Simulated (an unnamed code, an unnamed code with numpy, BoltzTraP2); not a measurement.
# Carriers in AcClO, part 2 of 2

Wanted: the gap, valleys, effective masses and constant-relaxation-time transport of AcClO.

unnamed code; DFT LDA, scalar-relativistic, plane waves, PAW.

So far, gap on the ground-state mesh (eV): step 2 (a first look on a coarse mesh) 4.06; step 3 (relaxing the atoms, k-mesh 6×6×4, smearing width 0.02 eV) 4.33; step 7 (k-mesh 6×6×4, smearing width 0.01 eV, other band count) 4.33.

The database entry behind the starting cell is an old determination (1949), so it need not match the best structure at ambient conditions.

## (8) Transport from the interpolated bands

Boltzmann transport with one relaxation time: doping only moves the chemical potential, and τ drops out of the Seebeck and Hall coefficients.

This step: DFT LDA, scalar-relativistic, plane waves, PAW (unnamed code with numpy post-processing).

Numbers from this step:

| Quantity | Value |
| --- | --- |
| hole density-of-states mass at 300 K | 12.9 m_e, all valleys |
| electron density-of-states mass at 300 K | 0.458 m_e, all valleys; rough where light |
| gap used | 4.315 eV |

Rigid bands, constant relaxation time; rows that the mesh does not resolve are left out; y agrees with x. Transport, by row, the first 40 of 47 rows:

```csv
T (K),"doping (cm^-3, + holes)",mu - E_VBM (eV),S x (uV/K),S z (uV/K),sigma/tau x (1/(Ω m s)),sigma/tau z (1/(Ω m s)),kappa_e/tau x (W/(m K s)),kappa_e/tau z (W/(m K s)),S² sigma/tau x (W/(m K² s)),S² sigma/tau z (W/(m K² s)),"R_H, B along z (cm³/C)",Lorenz number (1e-8 V²/K²),conductivity mass (m_e),minority/majority carriers,mean S with tau ~ 1/DOS (uV/K)
200,-1.00e21,4.907,-20.5,-14.4,5.46e19,3.94e19,2.75e14,1.87e14,2.29e10,8.21e9,-0.00645,2.48,0.568,1.40e-124,-11.6
200,-3.00e20,4.601,-26.5,-32,1.61e19,9.39e18,7.68e13,4.59e13,1.13e10,9.59e9,-0.0207,2.4,0.609,2.40e-116,-16.8
200,-1.00e20,4.464,-50.4,-49.8,5.80e18,3.03e18,2.75e13,1.48e13,1.47e10,7.50e9,-0.0624,2.38,0.578,2.00e-112,-27.5
200,-3.00e19,4.385,-95.3,-86.1,1.91e18,1.09e18,8.46e12,4.78e12,1.73e10,8.10e9,-0.208,2.21,0.517,6.50e-110,-52.1
200,-3.00e18,4.314,-249,-240.1,2.06e17,1.30e17,8.03e11,4.72e11,1.28e10,7.49e9,-2.08,1.92,0.468,4.10e-107,-193.9
200,-1.00e18,4.292,-339.1,-330.5,6.92e16,4.40e16,2.65e11,1.56e11,7.96e9,4.81e9,-6.24,1.88,0.464,4.30e-106,-282.5
200,-1.00e17,4.251,-535.3,-526.9,6.95e15,4.43e15,2.64e10,1.56e10,1.99e9,1.23e9,-62.4,1.87,0.461,4.60e-104,-478.2
200,1.00e17,0.1503,958.7,947,2.09e15,5.02e14,5.94e9,1.43e9,1.92e9,4.50e8,38.3,1.42,1.81,4.70e-104,896.4
200,1.00e18,0.1106,760.3,748.6,2.09e16,5.02e15,5.94e10,1.43e10,1.21e10,2.81e9,3.83,1.42,1.81,4.70e-106,698
200,3.00e18,0.0917,665.6,654,6.26e16,1.51e16,1.78e11,4.29e10,2.78e10,6.44e9,1.28,1.42,1.81,5.20e-107,603.5
200,1.00e19,0.0709,562,550.4,2.09e17,5.01e16,5.93e11,1.43e11,6.59e10,1.52e10,0.383,1.42,1.81,4.60e-108,500.4
200,3.00e19,0.0518,467.6,456.1,6.25e17,1.50e17,1.77e12,4.27e11,1.37e11,3.12e10,0.127,1.42,1.81,5.10e-109,407.3
200,1.00e20,0.0305,364.8,353.8,2.07e18,4.94e17,5.87e12,1.41e12,2.75e11,6.18e10,0.038,1.42,1.83,4.40e-110,308.9
200,3.00e20,0.01,272.4,262.6,6.10e18,1.44e18,1.73e13,4.12e12,4.53e11,9.90e10,0.0125,1.42,1.86,4.50e-111,227.3
200,1.00e21,-0.0161,173.6,166.9,1.93e19,4.41e18,5.65e13,1.30e13,5.82e11,1.23e11,0.00363,1.46,1.97,3.00e-112,154
300,-1.00e21,4.906,-25.7,-23.8,5.53e19,3.91e19,4.05e14,2.80e14,3.66e10,2.22e10,-0.00637,2.43,0.565,4.40e-83,-15.2
300,-3.00e20,4.599,-40,-48.5,1.61e19,9.46e18,1.15e14,6.87e13,2.57e10,2.23e10,-0.0207,2.39,0.61,2.10e-77,-26.3
300,-1.00e20,4.461,-74.1,-75,5.78e18,3.05e18,3.95e13,2.21e13,3.18e10,1.72e10,-0.0623,2.31,0.579,1.30e-74,-43.4
300,-3.00e19,4.378,-133.9,-125.2,1.88e18,1.05e18,1.19e13,6.77e12,3.36e10,1.65e10,-0.208,2.12,0.528,1.10e-72,-82.8
300,-1.00e19,4.332,-208.8,-198.1,6.50e17,3.84e17,3.91e12,2.23e12,2.83e10,1.51e10,-0.625,1.99,0.502,2.00e-71,-150.4
300,-3.00e18,4.293,-304.2,-293.4,1.98e17,1.20e17,1.16e12,6.63e11,1.84e10,1.03e10,-2.09,1.92,0.491,2.90e-70,-243.2
300,-1.00e18,4.263,-396.3,-385.5,6.65e16,4.04e16,3.84e11,2.20e11,1.04e10,6.00e9,-6.26,1.9,0.488,2.90e-69,-334.5
300,-1.00e17,4.202,-593.6,-582.7,6.67e15,4.06e15,3.83e10,2.20e10,2.35e9,1.38e9,-62.6,1.89,0.486,3.00e-67,-531.4
300,1.00e17,0.242,995.3,987.1,1.87e15,4.29e14,6.88e9,1.55e9,1.85e9,4.18e8,36.8,1.23,2.03,3.00e-67,970.8
300,1.00e18,0.1825,796.9,788.7,1.87e16,4.29e15,6.88e10,1.55e10,1.19e10,2.67e9,3.68,1.23,2.03,3.00e-69,772.4
300,3.00e18,0.154,702.2,694.1,5.60e16,1.29e16,2.06e11,4.66e10,2.76e10,6.20e9,1.23,1.23,2.03,3.30e-70,677.8
300,1.00e19,0.1229,598.5,590.3,1.87e17,4.28e16,6.87e11,1.55e11,6.68e10,1.49e10,0.368,1.23,2.03,3.00e-71,574.2
300,3.00e19,0.0943,503.9,495.8,5.59e17,1.28e17,2.06e12,4.65e11,1.42e11,3.15e10,0.123,1.23,2.03,3.30e-72,480.1
300,1.00e20,0.0627,400.3,392.4,1.86e18,4.25e17,6.87e12,1.55e12,2.98e11,6.55e10,0.0367,1.23,2.04,2.90e-73,378.4
300,3.00e20,0.0329,306.1,298.6,5.51e18,1.25e18,2.06e13,4.61e12,5.16e11,1.12e11,0.0121,1.24,2.07,3.00e-74,288.9
300,1.00e21,-0.0033,203.5,197.2,1.77e19,3.97e18,6.90e13,1.52e13,7.33e11,1.54e11,0.00356,1.3,2.15,2.20e-75,198.8
400,-1.00e21,4.905,-32.2,-31.5,5.55e19,3.90e19,5.36e14,3.68e14,5.76e10,3.87e10,-0.00636,2.4,0.564,2.70e-62,-18.7
400,-3.00e20,4.598,-53.1,-63.4,1.61e19,9.55e18,1.51e14,9.16e13,4.54e10,3.85e10,-0.0208,2.36,0.608,6.80e-58,-35.6
400,-1.00e20,4.457,-96.1,-99.1,5.74e18,3.07e18,5.07e13,2.94e13,5.31e10,3.02e10,-0.0623,2.24,0.581,1.20e-55,-59.7
400,-3.00e19,4.369,-166.2,-159.6,1.84e18,1.02e18,1.52e13,8.82e12,5.08e10,2.61e10,-0.208,2.08,0.539,5.20e-54,-111
400,-1.00e19,4.315,-247,-237.8,6.32e17,3.64e17,5.01e12,2.91e12,3.86e10,2.06e10,-0.626,1.98,0.519,7.40e-53,-185.5
400,-3.00e18,4.268,-345.2,-335.3,1.92e17,1.12e17,1.49e12,8.68e11,2.29e10,1.26e10,-2.09,1.94,0.511,9.70e-52,-281.4
400,-1.00e18,4.228,-438.2,-428.1,6.43e16,3.77e16,4.97e11,2.89e11,1.23e10,6.91e9,-6.26,1.93,0.508,9.20e-51,-373.8
400,-1.00e17,4.148,-635.8,-625.6,6.44e15,3.79e15,4.96e10,2.88e10,2.60e9,1.48e9,-62.6,1.92,0.507,9.40e-49,-571.1
400,1.00e17,0.3365,1017,1010,1.72e15,3.86e14,7.83e9,1.76e9,1.78e9,3.94e8,35.5,1.14,2.21,9.50e-49,1009
```

Mean of the diagonal. The Seebeck coefficient by p-type doping:

```csv
p-type doping (cm^-3),200 K (μV/K),300 K (μV/K),400 K (μV/K)
1.0e17,955,993,1015
1.0e18,756,794,816
3.0e18,662,700,722
1.0e19,558,596,618
3.0e19,464,501,523
1.0e20,361,398,420
3.0e20,269,304,325
1.0e21,171,201,221
```

The density of states has structure finer than the step of the table below, so its rows give means over 0.2 eV, whole bins alone (the curve runs from -1.5 to 5.78 eV). Peaks (eV: height): -1.42: 7.65, -0.94: 16.2, -0.74: 10.5, -0.62: 10.5, -0.46: 11.3, -0.18: 9.62, -0.06: 11.1.

Table of density of states by energy, zero at the valence-band maximum; means over each step:

energy (eV), density of states (states/eV/cell) and a bar:
```
     -1.4        6.7 ################
     -1.2        8.0 ####################
     -1.0       12.3 ##############################
     -0.8        8.3 ####################
     -0.6        9.1 ######################
     -0.4        9.3 #######################
     -0.2        7.3 ##################
      0.0        4.1 ##########
      0.2        0.0 
      0.4        0.0 
      0.6        0.0 
      0.8        0.0 
      1.0        0.0 
      1.2        0.0 
      1.4        0.0 
      1.6        0.0 
      1.8        0.0 
      2.0        0.0 
      2.2        0.0 
      2.4        0.0 
      2.6        0.0 
      2.8        0.0 
      3.0        0.0 
      3.2        0.0 
      3.4        0.0 
      3.6        0.0 
      3.8        0.0 
      4.0        0.0 
      4.2        0.0 
      4.4        0.1 
      4.6        0.2 #
      4.8        0.3 #
      5.0        0.4 #
      5.2        0.6 #
      5.4        1.0 ##
      5.6        3.4 ########
```

Settings: bands on 10×10×6 points, 578 star functions (5 a point), sums on 63×63×40; no shift of the gap.

The thermal density-of-states mass of electrons, 0.46 mₑ, differs from 0.54 mₑ from the curvature and the valley count: the parabola holds only over less than kT, as along a flat, narrow band, or the sum near the edge is coarse.

## (9) The same bands in BoltzTraP2

BoltzTraP2 reads the same dense bands, as an independent check.

This step: DFT LDA, scalar-relativistic, plane waves, PAW; rigid bands, constant relaxation time (BoltzTraP2 26.3.1).

The run is started by

```bash
$ btp2 -vv -n 4 interpolate -m 5 -e -0.15 -E 0.15 boltztrap.boltztrap
$ btp2 -vv -n 4 integrate interpolation.bt2 200:401:100
```

Wall time 3.5 s (4 threads of Arm Neoverse V2, shared host); peak memory 1.2 GiB; 3.7 s of CPU time.

Resolved: 1.6 or more steps of the interpolation mesh to the thermal or Fermi wavevector, and some 400 points in the thermal shell; interpolated between the rows of .condtens and .halltens to the stated doping; y agrees with x. Transport, by row:

```csv
T (K),"doping (cm^-3, + holes)",mu - E_VBM (eV),S x (uV/K),S z (uV/K),sigma/tau x (1/(Ω m s)),sigma/tau z (1/(Ω m s)),kappa_e/tau x (W/(m K s)),kappa_e/tau z (W/(m K s)),"R_H xyz, B along z (cm³/C)",resolved by the mesh
200,-1.00e21,4.908,-19.2,26.4,6.90e19,3.91e19,2.54e14,1.58e14,-0.0049,no
200,-3.00e20,4.6,-28.8,-66.3,1.46e19,9.08e18,8.27e13,4.51e13,-0.0229,no
200,-1.00e20,4.464,-38.6,-53.1,6.16e18,3.14e18,2.65e13,1.47e13,-0.0586,no
200,-3.00e19,4.386,-89.6,-88.8,1.81e18,1.10e18,9.63e12,4.75e12,-0.219,no
200,-1.00e19,4.346,-154.6,-156.1,7.24e17,3.97e17,2.50e12,1.65e12,-0.575,no
200,-1.00e18,4.292,-377.2,-312.6,5.89e16,4.44e16,1.62e11,1.87e11,-7.29,no
200,1.00e18,0.1106,762.1,748.3,2.08e16,5.00e15,5.67e10,1.46e10,3.85,yes
200,1.00e19,0.0709,563.8,550.2,2.08e17,4.99e16,5.69e11,1.46e11,0.384,yes
200,3.00e19,0.0518,469.3,456,6.22e17,1.49e17,1.71e12,4.35e11,0.128,yes
200,1.00e20,0.0305,366,353.9,2.07e18,4.91e17,5.69e12,1.43e12,0.0381,yes
200,3.00e20,0.0099,272.8,262.9,6.11e18,1.43e18,1.70e13,4.16e12,0.0125,yes
200,1.00e21,-0.0163,172.8,167.6,1.94e19,4.38e18,5.60e13,1.32e13,0.00362,yes
300,-1.00e21,4.907,-31.6,-0.7,6.35e19,3.75e19,3.66e14,2.89e14,-0.00542,no
300,-3.00e20,4.599,-38.4,-63,1.54e19,9.53e18,1.20e14,6.63e13,-0.0216,no
300,-1.00e20,4.461,-70.4,-75.8,5.92e18,3.14e18,3.96e13,2.18e13,-0.0607,no
300,-3.00e19,4.38,-135.2,-128.6,1.86e18,1.06e18,1.27e13,6.80e12,-0.21,no
300,-1.00e19,4.333,-207.7,-201.5,6.64e17,3.80e17,3.90e12,2.31e12,-0.611,no
300,-1.00e18,4.263,-408.1,-381.2,6.38e16,4.03e16,3.31e11,2.44e11,-6.49,no
300,1.00e18,0.1824,797,789.1,1.87e16,4.28e15,6.79e10,1.55e10,3.68,yes
300,1.00e19,0.1228,598.7,590.8,1.87e17,4.28e16,6.82e11,1.55e11,0.368,yes
300,3.00e19,0.0943,504,496.3,5.59e17,1.28e17,2.05e12,4.66e11,0.122,yes
300,1.00e20,0.0627,400.4,392.9,1.86e18,4.24e17,6.83e12,1.55e12,0.0366,yes
300,3.00e20,0.0328,306,299.2,5.52e18,1.25e18,2.05e13,4.61e12,0.0121,yes
300,1.00e21,-0.0034,203.1,197.9,1.77e19,3.96e18,6.93e13,1.51e13,0.00354,yes
400,-1.00e21,4.906,-37.7,-19.1,6.04e19,3.78e19,4.88e14,3.91e14,-0.00576,no
400,-3.00e20,4.597,-52.5,-68.8,1.57e19,9.67e18,1.56e14,8.82e13,-0.0211,no
400,-1.00e20,4.457,-95.3,-98.8,5.83e18,3.14e18,5.06e13,2.91e13,-0.0613,no
400,-3.00e19,4.37,-168,-162.7,1.85e18,1.04e18,1.55e13,8.82e12,-0.207,no
400,-1.00e19,4.317,-248.2,-240.6,6.38e17,3.64e17,5.03e12,2.97e12,-0.619,no
400,-1.00e18,4.229,-443.6,-428.2,6.35e16,3.78e16,4.72e11,3.03e11,-6.32,no
400,1.00e18,0.2571,818.5,812.1,1.72e16,3.85e15,7.78e10,1.72e10,3.54,yes
400,1.00e19,0.1777,620.1,613.9,1.72e17,3.85e16,7.82e11,1.74e11,0.354,yes
400,3.00e19,0.1397,525.4,519.3,5.16e17,1.15e17,2.35e12,5.25e11,0.118,yes
400,1.00e20,0.0977,421.7,415.6,1.72e18,3.83e17,7.84e12,1.75e12,0.0353,yes
400,3.00e20,0.0584,327,321.2,5.10e18,1.14e18,2.36e13,5.25e12,0.0117,yes
400,1.00e21,0.0118,223.2,218,1.65e19,3.64e18,7.99e13,1.76e13,0.00343,yes
```

Where its mesh resolves the carriers it lies within 2 µV/K of the own sums, in the mean over directions.

## (10) What came out

| Quantity | Value |
| --- | --- |
| gap | 4.315 eV, indirect |
| valence-band maximum | k = (0, 0.22, -0.5) |
| conduction-band minimum | Γ |
| electron masses (mₑ) | 0.455, 0.455, 0.756 |
| hole masses (mₑ) | 1.1, 1.75, 2.82 |
| hole valleys | 4 |
| Seebeck coefficient at 300 K, n-type 1e19 cm⁻³ (x, y, z) | -209, -209, -198 µV/K |
| Seebeck coefficient at 300 K, p-type 1e19 cm⁻³ (x, y, z) | 598, 598, 590 µV/K |

AcClO has an indirect gap of 4.31 eV at this level, from k = (0, 0.22, -0.5) to Γ, with conductivity masses of 0.53 mₑ (from the curvature) for electrons and 1.6 mₑ for holes. The conduction valley is anisotropic: its heaviest mass is 1.7 times its lightest. At 1e20 cm⁻³ and 300 K the power factor over τ is larger for holes, by a factor of 8.2; equal relaxation times are assumed, which favours heavy bands. BoltzTraP2 and the finer own interpolation differ by 0 µV/K in the median over 18 shared points, 1 at most. Between 1e17 and 1e18 cm⁻³ the Seebeck coefficient of holes falls by 198 µV/K, the (k/e) ln 10 = 198 µV/K a decade of a non-degenerate gas. At 300 K and 1e18 cm⁻³ the holes give a Lorenz number of 1.23e-8 V²/K², against 1.86e-8 for one parabolic band: bands that are flat along one direction or narrow against kT pull it down (1.49e-8 in two dimensions). Holes in wide-gap halides tend to trap themselves and hop, and such crystals are hard to dope, so the p-type rows are formal. Semilocal functionals usually give gaps that are too small, and light masses that are too light along with them. Spin–orbit coupling is left out, which can shift and split bands of the heavier elements. The cell is held at the given size, where this functional leaves a pressure of -4.0 GPa; gaps, masses and elastic constants belong to that cell.

[Launcher and loader lines and one remark on files are left out of these logs.]

[Logs are printed without paths, hosts, clocks, repeated set-up lines and the standing remarks that a program may print on its own settings, such as how far it seeks lower states.]

[Hosts, paths, dates, database ids (printed as entryN), source tags and the programs' standing remarks are cut or masked in the printed files.]
